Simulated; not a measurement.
## H_i (bond centre, by Cl) in CsGeCl3 (R3m), charge 0

Aim: the structure, spin and electronic states of H_i (bond centre, by Cl) in CsGeCl3 (R3m) with charge 0. The model is a cell of 40 host atoms with 1 H put in.

Method: plane-wave PAW DFT, PBEsol; relaxation and single points of a defect supercell.

## 1. Starting point

The cell holds 41 atoms: 8 Cs, 8 Ge, 24 Cl and 1 H. Its edges and angles: a = 10.572 Å, b = 10.572 Å, c = 10.572 Å, α = 89.7°, β = 89.7°, γ = 89.7°. It derives from CsGeCl3 (space group R3m). Nearest the centre at fractional (0.253, 0.753, 0.366): H41 at 0.00 Å, Ge12 at 1.19 Å, Cl13 at 1.24 Å, Cl15 at 2.74 Å, Cl14 at 2.74 Å, Cl35 at 3.13 Å, Cl4 at 3.13 Å, Cs11 at 3.93 Å.

As a file:

```xyz
41
Lattice="7.4566 4.3051 6.1350 -7.4566 4.3051 6.1350 0.0000 -8.6102 6.1350" Properties=species:S:1:pos:R:3 pbc="T T T"
Cs    0.0000    0.0000    9.1600
Ge    0.0000    0.0000    4.6722
Cl    0.0000   -2.0391    5.9905
Cl   -1.7659    1.0195    5.9905
Cl    1.7659    1.0195    5.9905
Cs    0.0000   -4.3051   12.2275
Ge    0.0000   -4.3051    7.7397
Cl    0.0000   -6.3442    9.0580
Cl   -1.7659   -3.2856    9.0580
Cl    1.7659   -3.2856    9.0580
Cs   -3.7283    2.1525   12.2275
Ge   -3.7283    2.1525    7.7397
Cl   -3.7283    0.1135    9.0580
Cl   -5.4942    3.1721    9.0580
Cl   -1.9624    3.1721    9.0580
Cs   -3.7283   -2.1525   15.2950
Ge   -3.7283   -2.1525   10.8071
Cl   -3.7283   -4.1916   12.1254
Cl   -5.4942   -1.1330   12.1254
Cl   -1.9624   -1.1330   12.1254
Cs    3.7283    2.1525   12.2275
Ge    3.7283    2.1525    7.7397
Cl    3.7283    0.1135    9.0580
Cl    1.9624    3.1721    9.0580
Cl    5.4942    3.1721    9.0580
Cs    3.7283   -2.1525   15.2950
Ge    3.7283   -2.1525   10.8071
Cl    3.7283   -4.1916   12.1254
Cl    1.9624   -1.1330   12.1254
Cl    5.4942   -1.1330   12.1254
Cs    0.0000    4.3051   15.2950
Ge    0.0000    4.3051   10.8071
Cl    0.0000    2.2660   12.1254
Cl   -1.7659    5.3246   12.1254
Cl    1.7659    5.3246   12.1254
Cs    0.0000    0.0000   18.3625
Ge    0.0000    0.0000   13.8746
Cl    0.0000   -2.0391   15.1929
Cl   -1.7659    1.0195   15.1929
Cl    1.7659    1.0195   15.1929
H    -3.7283    1.1797    8.4182
```

Screening for the image-charge correction: ε∞ = (5.05, 5.05, 4.92), ε0 = (20.45, 20.45, 16.14), computed on the host (DFPT, PBEsol).

The cell's shortest repeat is 10.6 Å.

The run is spin-polarised, with the moment locked to 1 μB.

## 2. Geometry, PBEsol

Each atom starts 0.03 Å or so off its site in a random direction: a symmetric start keeps its symmetry, and would miss off-centre moves and Jahn–Teller distortions. Forces are taken at one point at (¼, ¼, ¼). The electron count is odd, so at least one spin is unpaired; this run locks the moment at 1 μB.

File q0_M1.relax/input.yaml:

```yaml
crystal:
  lattice:
    - [3.72831767, 2.15254521, 3.06748204]
    - [-3.72831767, 2.15254521, 3.06748204]
    - [0.0, -4.30509042, 3.06748204]
  atoms:
    - { symbol: Cs, position: [0.99539204, 0.99539204, 0.99539204] }
    - { symbol: Ge, position: [0.50771041, 0.50771041, 0.50771041] }
    - { symbol: Cl, position: [0.4930849, 0.4930849, 0.96672776] }
    - { symbol: Cl, position: [0.4930849, 0.96672776, 0.4930849] }
    - { symbol: Cl, position: [0.96672776, 0.4930849, 0.4930849] }
  supercell: [2, 2, 2]
  defects:
    - { interstitial: { symbol: H, position: [0.253061, 0.753061, 0.366043] } }
basis:
  ecutwfc: 420
  xc_grid: 2
hamiltonian:
  xc: pbesol
kpoints:
  mp_grid: { grid: [1, 1, 1], shift: [0.25, 0.25, 0.25] }
magnetization:
  spin_polarized: true
  initial_magnetization: 1
  spin_locking: { lock_magnetization: hard }
scf:
  occupations: { method: fixed }
  max_iter: 60
output:
  forces: true
  charged_corrections:
    epsilon: [5.05, 5.05, 4.92]
    static_epsilon: [20.45, 20.45, 16.14]
relax:
  f_tol: 0.02
  max_steps: 80
  random_displacement: { amplitude: 0.03, seed: 7044 }
checkpoint:
  write: "../q0_M1.relax.run"
  compress: false
  write_wavefunctions: true
  write_every: 100000
```

The run is started by

```console
$ dft run input.yaml --threads 4 --pin off --max-ram 6594MiB --backend cpu --events-out ev --progress --plain --runs-dir out
```

Numbers of over 12 decimals in the logs are rounded to 6 here.

Log:

```text
[... repeated set-up lines and file paths are left out, and long positions are rounded to six places ...]
Engine: dft, aarch64-unknown-linux-gnu
Pseudopotentials: kind: paw
Pseudopotential: Cs, paw, valence charge 9, recommended cutoff 420 eV (normal), Cs.paw
Pseudopotential: Ge, paw, valence charge 14, recommended cutoff 420 eV (normal), Ge.paw
Pseudopotential: Cl, paw, valence charge 7, recommended cutoff 420 eV (normal), Cl.paw
Pseudopotential: H, paw, valence charge 1, recommended cutoff 420 eV (normal), H.paw
Functional definition: PBEsol
  exchange = pbesol_x
  correlation = pbesol_c
Crystal: 41 atoms, lattice volume = 1181.649 Å³
Basis set: ecut = 420 eV, 23073 PW (Γ), exchange–correlation on 144×144×144 points (8 copies of the dense FFT grid, shifted against one another)
Bands: 218, of which v1, the nominal top of the filled ones, is band 177 counted from 1 (176 counted from 0)
Symmetry: 1 space group operations
k-points: 1
Non-local potential: Cs, projectors of the file, l = 0: 3, l = 1: 2, l = 2: 2, l = 3: 2
Non-local potential: Ge, projectors of the file, l = 0: 2, l = 1: 2, l = 2: 3, l = 3: 1
Non-local potential: Cl, projectors of the file, l = 0: 2, l = 1: 2, l = 2: 2
Non-local potential: H, projectors of the file, l = 0: 2, l = 1: 1
PAW form: soft (Blöchl's): semilocal exchange-correlation on the pseudo side does not see the compensation charge
PAW frozen core: Cs, regenerated for the run's functional, and the local potential with it (the file was generated under x = pbe(κ = 0.804, μ = 0.219515), c = pbe(β = 0.066725))
PAW frozen core: Ge, regenerated for the run's functional, and the local potential with it (the file was generated under x = pbe(κ = 0.804, μ = 0.219515), c = pbe(β = 0.066725))
PAW frozen core: Cl, regenerated for the run's functional, and the local potential with it (the file was generated under x = pbe(κ = 0.804, μ = 0.219515), c = pbe(β = 0.066725))
PAW one-centre angular grid: Cs, 194 points (default); XC on 64 Gauss nodes
PAW one-centre angular grid: Ge, 590 points (default); XC on 64 Gauss nodes
PAW one-centre angular grid: Cl, 110 points (default); XC on 64 Gauss nodes
PAW one-centre angular grid: H, 110 points (default); XC on 64 Gauss nodes
Initial density: superposition of atomic densities (chi_scale 0.1, normalization cell, long waves kept (reshape's long-wave potential 0.01 eV rms))
Starting moments: Σ|m| = 1 μB on 41 of 41 sites
Initial wavefunctions: pseudopotential atomic-orbital guess
Functional: x = pbesol(κ = 0.804, μ = 0.123457), c = pbesol(β = 0.046)
SCF iter   1: F=—  HF=-104249.607272 eV  |F-HF|=—  |Δ(HF+E_count)|=         —  Δρ=1.93e-2 (↑1.90e-2 ↓1.93e-2)  dr2=2.88e1  dr2_m=7.40e-2  M=1.000 μB ∫|m|=1.023 μB  β_m=0.30  ethr=3.10e-3  ⟨swp⟩=5.0  Hψ=1406  notcnv=0  defer=76
preconditioner: auto → Resta (q_TF=auto, 2.231 Å⁻¹)  ε∞=3.6  [insulator: Δε(μ)=0.819 eV  Ē_g=10.767 eV  n_scr=250 (ndim 8)  ℏωp=17.2 eV  f_vac=0.005  ε∞_Penn≈3.6]
spin=Collinear: Resta preconditioning applied to the charge; magnetization (m = ρ↑ − ρ↓) channel mixes plain (no charge-response kernel on spin).
SCF iter   2: F=—  HF=-104242.777174 eV  |F-HF|=—  |Δ(HF+E_count)|=    6.83e0  Δρ=1.16e-2 (↑1.15e-2 ↓1.16e-2)  dr2=1.20e1  dr2_m=3.98e-2  M=1.000 μB ∫|m|=1.056 μB  β_m=0.53  ethr=3.10e-3  ⟨swp⟩=2.5  Hψ=659  notcnv=0  defer=74
SCF iter   3: F=—  HF=-104237.712153 eV  |F-HF|=—  |Δ(HF+E_count)|=    5.07e0  Δρ=2.88e-3 (↑2.84e-3 ↓2.88e-3)  dr2=1.07e0  dr2_m=3.18e-3  M=1.000 μB ∫|m|=1.046 μB  β_m=0.68  ethr=3.10e-3  ⟨swp⟩=2.0  Hψ=656  notcnv=0  defer=70
SCF iter   4: F=—  HF=-104237.260598 eV  |F-HF|=—  |Δ(HF+E_count)|=   4.52e-1  Δρ=1.14e-3 (↑1.12e-3 ↓1.14e-3)  dr2=9.54e-2  dr2_m=4.68e-5  M=1.000 μB ∫|m|=1.057 μB  β_m=0.71  ethr=3.04e-4  ⟨swp⟩=2.0  Hψ=829  notcnv=0  defer=79
SCF iter   5: F=—  HF=-104237.242571 eV  |F-HF|=—  |Δ(HF+E_count)|=   1.80e-2  Δρ=3.89e-4 (↑3.84e-4 ↓3.89e-4)  dr2=8.16e-3  dr2_m=1.65e-5  M=1.000 μB ∫|m|=1.061 μB  β_m=0.76  ethr=2.70e-5  ⟨swp⟩=3.0  Hψ=731  notcnv=0  defer=79
SCF iter   6: F=—  HF=-104237.246323 eV  |F-HF|=—  |Δ(HF+E_count)|=   3.75e-3  Δρ=1.09e-4 (↑1.08e-4 ↓1.09e-4)  dr2=4.69e-4  dr2_m=1.75e-6  M=1.000 μB ∫|m|=1.060 μB  β_m=0.77  ethr=2.31e-6  ⟨swp⟩=2.0  Hψ=793  notcnv=0  defer=79
SCF iter   7: F=—  HF=-104237.246722 eV  |F-HF|=—  |Δ(HF+E_count)|=   3.99e-4  Δρ=3.70e-5 (↑3.70e-5 ↓3.69e-5)  dr2=5.77e-5  dr2_m=1.78e-7  M=1.000 μB ∫|m|=1.060 μB  β_m=0.73  ethr=1.33e-7  ⟨swp⟩=2.0  Hψ=723  notcnv=0  defer=79
SCF iter   8: F=-104237.246757 eV  HF=-104237.246754 eV  |F-HF|=2.54e-6  |Δ(HF+E_count)|=   3.24e-5  Δρ=1.31e-5 (↑1.25e-5 ↓1.31e-5)  dr2=5.56e-6  dr2_m=2.22e-8  M=1.000 μB ∫|m|=1.060 μB  ethr=2.83e-9  ⟨swp⟩=4.0  Hψ=1503  notcnv=0
SCF 1 converged in 8 iterations: F = -104237.246757 eV  dr2 = 5.56e-6
  greatest PAW one-centre occupation: 0.999 electrons in one spin orbital (limit 2), on the Ge atom at site 11 (counted from 0), in its partial waves of l = 2
relax step   1: F+E_penalty+E_count = -104237.24675670 eV  Δ(F+E_penalty+E_count) = +0.000e0 eV  max|allowed force component| = 1.421e1 eV/Å  Δτ_max = 0.0000 Å  (8 SCF iters, dr2 threshold 1.00e-5 eV, accepted)
[... the SCF cycles and remarks between the steps are left out from here to the last step ...]
relax step   2: F+E_penalty+E_count = -104240.55555376 eV  Δ(F+E_penalty+E_count) = -3.309e0 eV  max|allowed force component| = 5.293e0 eV/Å  Δτ_max = 0.1954 Å  (6 SCF iters, dr2 threshold 1.00e-4 eV, accepted)
relax step   3: F+E_penalty+E_count = -104241.71250331 eV  Δ(F+E_penalty+E_count) = -1.157e0 eV  max|allowed force component| = 1.038e0 eV/Å  Δτ_max = 0.1997 Å  (6 SCF iters, dr2 threshold 1.00e-4 eV, accepted)
relax step   4: F+E_penalty+E_count = -104241.49366234 eV  Δ(F+E_penalty+E_count) = +2.188e-1 eV  max|allowed force component| = 9.014e-1 eV/Å  Δτ_max = 0.2000 Å  (6 SCF iters, dr2 threshold 6.73e-5 eV, rejected (line search))
relax step   5: F+E_penalty+E_count = -104241.82312948 eV  Δ(F+E_penalty+E_count) = -1.106e-1 eV  max|allowed force component| = 3.094e-1 eV/Å  Δτ_max = 0.0967 Å  (9 SCF iters, accepted)
relax step   6: F+E_penalty+E_count = -104241.84491742 eV  Δ(F+E_penalty+E_count) = -2.179e-2 eV  max|allowed force component| = 2.335e-1 eV/Å  Δτ_max = 0.1000 Å  (6 SCF iters, dr2 threshold 5.98e-6 eV, accepted)
relax step   7: F+E_penalty+E_count = -104241.86109390 eV  Δ(F+E_penalty+E_count) = -1.618e-2 eV  max|allowed force component| = 1.977e-1 eV/Å  Δτ_max = 0.1476 Å  (6 SCF iters, dr2 threshold 4.84e-6 eV, accepted)
[...]
relax step  12: F+E_penalty+E_count = -104241.88699865 eV  Δ(F+E_penalty+E_count) = -2.851e-3 eV  max|allowed force component| = 6.516e-2 eV/Å  Δτ_max = 0.0856 Å  (8 SCF iters, accepted)
relax step  13: F+E_penalty+E_count = -104241.88920694 eV  Δ(F+E_penalty+E_count) = -2.208e-3 eV  max|allowed force component| = 1.193e-1 eV/Å  Δτ_max = 0.0685 Å  (7 SCF iters, dr2 threshold 4.45e-7 eV, accepted)
relax step  14: F+E_penalty+E_count = -104241.89121116 eV  Δ(F+E_penalty+E_count) = -2.004e-3 eV  max|allowed force component| = 8.461e-2 eV/Å  Δτ_max = 0.0390 Å  (5 SCF iters, dr2 threshold 1.42e-5 eV, accepted)
relax step  15: F+E_penalty+E_count = -104241.89357230 eV  Δ(F+E_penalty+E_count) = -2.361e-3 eV  max|allowed force component| = 3.420e-2 eV/Å  Δτ_max = 0.0899 Å  (6 SCF iters, dr2 threshold 3.60e-6 eV, accepted)
relax step  16: F+E_penalty+E_count = -104241.89424102 eV  Δ(F+E_penalty+E_count) = -6.687e-4 eV  max|allowed force component| = 9.710e-2 eV/Å  Δτ_max = 0.0449 Å  (8 SCF iters, accepted)
relax step  17: F+E_penalty+E_count = -104241.89281429 eV  Δ(F+E_penalty+E_count) = +1.427e-3 eV  max|allowed force component| = 1.006e-1 eV/Å  Δτ_max = 0.1798 Å  (7 SCF iters, dr2 threshold 1.54e-6 eV, rejected (line search))
relax step  18: F+E_penalty+E_count = -104241.89648621 eV  Δ(F+E_penalty+E_count) = -2.245e-3 eV  max|allowed force component| = 6.001e-2 eV/Å  Δτ_max = 0.0496 Å  (9 SCF iters, accepted)
relax step  19: F+E_penalty+E_count = -104241.89950044 eV  Δ(F+E_penalty+E_count) = -3.014e-3 eV  max|allowed force component| = 4.848e-2 eV/Å  Δτ_max = 0.1000 Å  (7 SCF iters, dr2 threshold 1.38e-6 eV, accepted)
relax step  20: F+E_penalty+E_count = -104241.89979199 eV  Δ(F+E_penalty+E_count) = -2.916e-4 eV  max|allowed force component| = 3.979e-2 eV/Å  Δτ_max = 0.1420 Å  (7 SCF iters, dr2 threshold 8.97e-7 eV, accepted)
relax step  21: F+E_penalty+E_count = -104241.90079137 eV  Δ(F+E_penalty+E_count) = -9.994e-4 eV  max|allowed force component| = 4.916e-2 eV/Å  Δτ_max = 0.0890 Å  (7 SCF iters, dr2 threshold 1.03e-6 eV, accepted)
relax step  22: F+E_penalty+E_count = -104241.90108467 eV  Δ(F+E_penalty+E_count) = -2.933e-4 eV  max|allowed force component| = 2.239e-2 eV/Å  Δτ_max = 0.0181 Å  (5 SCF iters, dr2 threshold 1.63e-6 eV, accepted)
SCF iter   1: F=—  HF=-104241.901213 eV  |F-HF|=—  |Δ(HF+E_count)|=         —  Δρ=1.94e-4 (↑1.87e-4 ↓1.94e-4)  dr2=1.68e-3  dr2_m=6.37e-5  M=1.000 μB ∫|m|=1.070 μB  β_m=0.30  ethr=5.64e-6  ⟨swp⟩=5.0  Hψ=874  notcnv=0  defer=79
SCF iter   2: F=—  HF=-104241.900941 eV  |F-HF|=—  |Δ(HF+E_count)|=   2.71e-4  Δρ=1.29e-4 (↑1.26e-4 ↓1.29e-4)  dr2=6.84e-4  dr2_m=3.42e-5  M=1.000 μB ∫|m|=1.070 μB  β_m=0.56  ethr=4.77e-7  ⟨swp⟩=2.0  Hψ=548  notcnv=0  defer=79
SCF iter   3: F=—  HF=-104241.900802 eV  |F-HF|=—  |Δ(HF+E_count)|=   1.39e-4  Δρ=2.20e-5 (↑2.20e-5 ↓1.99e-5)  dr2=1.32e-5  dr2_m=1.60e-6  M=1.000 μB ∫|m|=1.070 μB  β_m=0.73  ethr=1.94e-7  ⟨swp⟩=2.0  Hψ=676  notcnv=0  defer=68
SCF iter   4: F=—  HF=-104241.901419 eV  |F-HF|=—  |Δ(HF+E_count)|=   6.17e-4  Δρ=4.15e-6 (↑4.03e-6 ↓4.15e-6)  dr2=8.66e-7  dr2_m=3.57e-8  M=1.000 μB ∫|m|=1.070 μB  β_m=0.79  ethr=3.74e-9  ⟨swp⟩=2.0  Hψ=675  notcnv=0  defer=68
SCF iter   5: F=—  HF=-104241.901420 eV  |F-HF|=—  |Δ(HF+E_count)|=   3.22e-7  Δρ=1.45e-6 (↑1.42e-6 ↓1.45e-6)  dr2=1.06e-7  dr2_m=2.02e-9  M=1.000 μB ∫|m|=1.070 μB  β_m=0.80  ethr=2.83e-11  ⟨swp⟩=4.0  Hψ=1423  notcnv=0
SCF iter   6: F=-104241.901420 eV  HF=-104241.901420 eV  |F-HF|=3.35e-10  |Δ(HF+E_count)|=   4.80e-8  Δρ=5.78e-7 (↑5.78e-7 ↓5.43e-7)  dr2=1.48e-8  dr2_m=2.97e-10  M=1.000 μB ∫|m|=1.070 μB  ethr=2.83e-11  ⟨swp⟩=3.5  Hψ=1151  notcnv=0
SCF 23 converged in 6 iterations: F = -104241.901420 eV  dr2 = 1.48e-8
relax step  23: F+E_penalty+E_count = -104241.90141971 eV  Δ(F+E_penalty+E_count) = -3.350e-4 eV  max|allowed force component| = 1.675e-2 eV/Å  Δτ_max = 0.0141 Å  (6 SCF iters, accepted)
NSCF: frozen V_eff on 1 k-points
the band table was solved once a step of the walk had ended and its energy, with any forces and stress, was formed, with the checks that follow a solve (2119 applications of the Hamiltonian). They found nothing against the state; [...]
SCF converged after 6 iterations
Stability checked in part: among states of this total moment the steps that led to this state did not find it unstable. No probe was made; neither looks for a lower state of another moment (fixed_total_moment; see scf.lower_state_search)
Magnetization: 1.0000 μB (177.0000 up, 176.0000 down)
Absolute magnetization: 1.0581 μB (∫|ρ↑−ρ↓|, with the PAW one-centre terms)
Spin contamination: 0.0019 ħ² per cell (⟨S²⟩ above its minimum at these occupations)
Per-site moments (μB) at R_I (Å): [(4.089130866794106e-5, 1.490580), (0.00668744, 0.989236), (0.00148917, 1.005985), [... 38 left out ...]
Free energy (F): -104241.901420 eV
Harris-Foulkes:  -104241.901420 eV  (|F-HF|=3.35e-10)
Internal energy: -104241.901420 eV  (E = F + TS)
E sigma→0 (E₀):  -104241.901420 eV
Fermi energy:    5.125822 (↑ 5.125822, ↓ 3.915012) eV
--- Per-component energies (eV) ---
  E_band       = -2397.041600
  E_kinetic    = 5885.489745
  E_local      = -32071.764102  (includes V_loc(G=0)·N_el)
  E_nonlocal   = 4266.022877
  E_hartree    = 13247.231919
  E_xc         = -4533.184061
  E_vxc        = -4448.731457  (∫ρ·V_xc dr)
  E_paw        = -71053.565293  (= ΣΔE_a)
  E_vpaw       = -2522.520068  (= ΣTr[D̂ρ^β])
  E_aug_tail   = 0.003552  (compensation charges beyond the density's cutoff)
  E_ewald      = -19992.515196
  E_core_change = 10.379141  (= ΣΔE_core)
  E_smearing   = -0.000000  (= −TS)
  E_closure    = -0.000000  (closes the sum)
  Σ components = -104241.901420   (vs F -104241.901420, Δ=0.00e0)
--- Forces (eV/Å), atoms counted from 1 ---
  atom   1  Cs     0.00109749     0.00122223     0.00101614
  atom   2  Ge    -0.00030207    -0.00150359     0.00034982
  [... 1 atom left out ...]
  atom   4  Cl     0.00292533    -0.00215458    -0.00255139
  [... 6 atoms left out ...]
  atom  11  Cs     0.00022899    -0.00022433    -0.00077050
  atom  12  Ge    -0.00023428     0.01675048    -0.00083081
  atom  13  Cl     0.00030715    -0.00223244     0.00466808
  atom  14  Cl     0.00089812     0.00591744    -0.00066298
  atom  15  Cl    -0.00090404     0.00571541    -0.00070897
  [... 15 atoms left out ...]
  atom  31  Cs    -0.00144728     0.00126664     0.00103525
  [... 3 atoms left out ...]
  atom  35  Cl    -0.00265446    -0.00215948    -0.00211458
  [... 5 atoms left out ...]
  atom  41  H     -0.00005626    -0.01298025     0.00285886
  max |Σ_I F_I| component: 2.86e-5 eV/Å
--- Band table (eV) ---
  k-point 0 ↑: bands = ["-20.1872", "-20.1869", "-20.1861", "-20.1857", [... 210 left out ...] "10.1657", "10.1814", "10.2234", "10.2308"]
  k-point 0 ↓: bands = ["-20.1871", "-20.1864", "-20.1850", "-20.1842", [... 210 left out ...] "10.1739", "10.1935", "10.2318", "10.2471"]
--- Relaxed structure (23 steps of the walk, 21 accepted, 0 SCFs on fresh bases) ---
  F+E_penalty+E_count = -104241.90141971 eV   max|allowed force component| = 1.675e-2 eV/Å
  atoms:
    - { symbol: Cs, position: [0.496327, 0.504220, 0.499388] }
    - { symbol: Ge, position: [0.253635, 0.249777, 0.251390] }
    [... 1 atom left out ...]
    - { symbol: Cl, position: [0.244277, 0.476435, 0.246391] }
    [... 6 atoms left out ...]
    - { symbol: Cs, position: [0.512736, 1.012325, 0.502639] }
    - { symbol: Ge, position: [0.248513, 0.748085, 0.227485] }
    - { symbol: Cl, position: [0.289622, 0.788557, 0.531348] }
    - { symbol: Cl, position: [0.237853, 0.970434, 0.237692] }
    - { symbol: Cl, position: [0.470861, 0.737381, 0.237570] }
    [... 15 atoms left out ...]
    - { symbol: Cs, position: [1.004823, 0.995760, 0.499391] }
    [... 3 atoms left out ...]
    - { symbol: Cl, position: [0.976825, 0.743835, 0.246489] }
    [... 5 atoms left out ...]
    - { symbol: H, position: [0.212435, 0.712111, 0.370163] }
```

Elapsed: 8.2 min, on 4 threads of Arm Neoverse V1, shared host; peak memory 2.8 GiB.

Relaxation path (22 of 23):

| step | energy less that of the first step (eV) | largest force component (eV/Å) |
| --- | --- | --- |
| 1 | 0.0000 | 14.2135 |
| 2 | -3.3088 | 5.2931 |
| 3 | -4.4657 | 1.0380 |
| 4 | -4.2469 | 0.9014 |
| 5 | -4.5764 | 0.3094 |
| 6 | -4.5982 | 0.2335 |
| 7 | -4.6143 | 0.1977 |
| 8 | -4.6263 | 0.1195 |
| 9 | -4.6317 | 0.1112 |
| 10 | -4.6344 | 0.0995 |
| 11 | -4.6374 | 0.0322 |
| 13 | -4.6424 | 0.1193 |
| 14 | -4.6445 | 0.0846 |
| 15 | -4.6468 | 0.0342 |
| 16 | -4.6475 | 0.0971 |
| 17 | -4.6461 | 0.1006 |
| 18 | -4.6497 | 0.0600 |
| 19 | -4.6527 | 0.0485 |
| 20 | -4.6530 | 0.0398 |
| 21 | -4.6540 | 0.0492 |
| 22 | -4.6543 | 0.0224 |
| 23 | -4.6547 | 0.0168 |

Relaxation steps 4, 17 were tried and not accepted.

The atoms that moved most (Å, from the sites as typed, ahead of the random displacement, the mean shift of all atoms taken out):

| atom | dx | dy | dz | length |
| --- | --- | --- | --- | --- |
| Cl13 | 0.004 | -0.043 | 0.813 | 0.815 |
| H41 | -0.001 | -0.383 | -0.478 | 0.613 |
| Cl20 | 0.036 | -0.217 | 0.232 | 0.319 |
| Cl19 | -0.036 | -0.213 | 0.229 | 0.315 |
| Cl18 | -0.002 | -0.242 | -0.177 | 0.300 |
| Ge12 | 0.000 | 0.183 | -0.233 | 0.296 |
| Cs11 | -0.001 | 0.089 | 0.209 | 0.227 |
| Cl15 | -0.029 | -0.012 | -0.191 | 0.193 |

The largest force component ends at 0.0168 eV/Å, within the tolerance of 0.02 eV/Å. The energy fell by 4.65 eV, counted from the randomly displaced start.

Neighbours of H41 at the end:

| atom | distance (Å) |
| --- | --- |
| Ge12 | 1.599 |
| Cl13 | 2.063 |
| Cl35 | 2.837 |
| Cl4 | 2.838 |
| Cl14 | 3.075 |
| Cl15 | 3.077 |
| Cs21 | 3.490 |
| Cs31 | 3.952 |
| Cs1 | 3.956 |
| Cl18 | 3.993 |

[end of part 1 of 2]

[Logs are printed without paths, hosts, clocks, repeated set-up lines and the standing remarks that a program may print on its own settings, such as how far it seeks lower states.]

[Hosts, paths, dates, database ids (printed as entryN), source tags and the programs' standing remarks are cut or masked in the printed files.]

[A defect's name tells the site on which it was built; relaxed atoms can leave that site.]

[For some hosts the program warned that the k-mesh of the response run may be too coarse for force constants and the static dielectric constant; such warnings are not shown here.]
